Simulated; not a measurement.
CsI (Pm-3m): the cell at rest. Symmetry: Pm-3m, No. 221, cubic system. The conventional cell has a = 4.507 Å, b = 4.507 Å, c = 4.507 Å, α = 90.00°, β = 90.00°, γ = 90.00°. Cs has 8 I at 3.90 Å nearest. Nearest to I lie 8 Cs at 3.90 Å. Farther neighbours and most contacts between anions are not listed. The calculation used DFT PBEsol, scalar-relativistic, plane waves, PAW; PAW set soft_1, with cutoff 420 eV, 8×8×8 k-mesh, fixed occupations, PAW set soft 1 in one of its runs. The space group after relaxation (within 0.01 Å) is Pm-3m. The lattice constant a is 4.507 Å. The lattice constant b is 4.507 Å, the lattice constant c is 4.507 Å and the volume per atom is 45.8 Å³. The gap on the k-mesh is 3.85 eV. It took 3 runs, 7.4 s in all on 4 threads of Arm Neoverse V1, shared host (the runs of this entry). The forces vanish by symmetry and the pressure is 0.000 GPa, within the tolerances set. The cell now holds 45.78 Å³/atom. The relaxation keeps the symmetry of its start, so it says nothing on stability against lower symmetry. Spin-orbit coupling is left out, which can matter for the heavy elements here. The PAW files were made for PBE and serve the other functionals too.

[Hosts, paths, dates, database ids (printed as entryN), source tags and the programs' standing remarks are cut or masked in the printed files.]
